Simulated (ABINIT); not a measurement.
An input for ABINIT 10.8.3 (AlP (P6_3mc)):

```
acell 3*1.0 Angstrom
rprim 
  3.863482788917 0.000000000021 0.000000000000
  -1.931741394477 3.345874242275 0.000000000000
  0.000000000000 0.000000000000 6.341443150000
ntypat 2
znucl 13 15
natom 4
typat 1 1 2 2
xred 
  0.333333333333 0.666666666667 0.000069000000
  0.666666666667 0.333333333333 0.500069000000
  0.333333333333 0.666666666667 0.374931000000
  0.666666666667 0.333333333333 0.874931000000
pp_dirpath "pseudos"
pseudos "Al.upf, P.upf"
ecut 18
ngkpt 3 3 2
nshiftk 1
shiftk 0 0 0
kptopt 1
chksymbreak 0
istwfk *1
occopt 1
irdwfk 1
optdriver 4
nband 94
gwcalctyp 0
ecutsigx 18
symsigma 1
nkptgw 3
kptgw 
  0.0000000000 0.0000000000 0.0000000000
  0.3333333333 0.3333333333 0.0000000000
  0.0000000000 0.0000000000 0.5000000000
bdgw 
  7 10
  6 11
  5 10
ecuteps 17.16
irdscr 1
ppmodel 1
indata_prefix "in"
outdata_prefix "out"
tmpdata_prefix "tmp"
```

```sh
OMP_NUM_THREADS=1 mpirun -n 4 abinit run.abi > log
```

Estimate wall time and host memory on 4 MPI ranks of Arm Neoverse V1, shared host.

It took 6.7 min; on shared hardware allow 3.4 min to 13 min. Peak host memory was 5.9 GiB.

[Paths, hosts, dates, memory and timing lines, banners, echoed tables and standing remarks are left out of the program output.]

[Logs are printed without paths, hosts, clocks, repeated set-up lines and the standing remarks that a program may print on its own settings, such as how far it seeks lower states.]

[Runs of the session that timed out or met a known fault of the program may be left out.]

[Hosts, paths, dates, database ids (printed as entryN), source tags and the programs' standing remarks are cut or masked in the printed files.]

[G0W0 gaps are taken among the corrected bands and points alone; a level outside them can change the order at an edge.]

[Where the unnamed code stands beside ABINIT at settings called matched, ABINIT's density can come from a denser mesh and the files from another edition; pairs whose starting gaps differed by over 0.03 eV were left out, so agreement reads better than it is.]
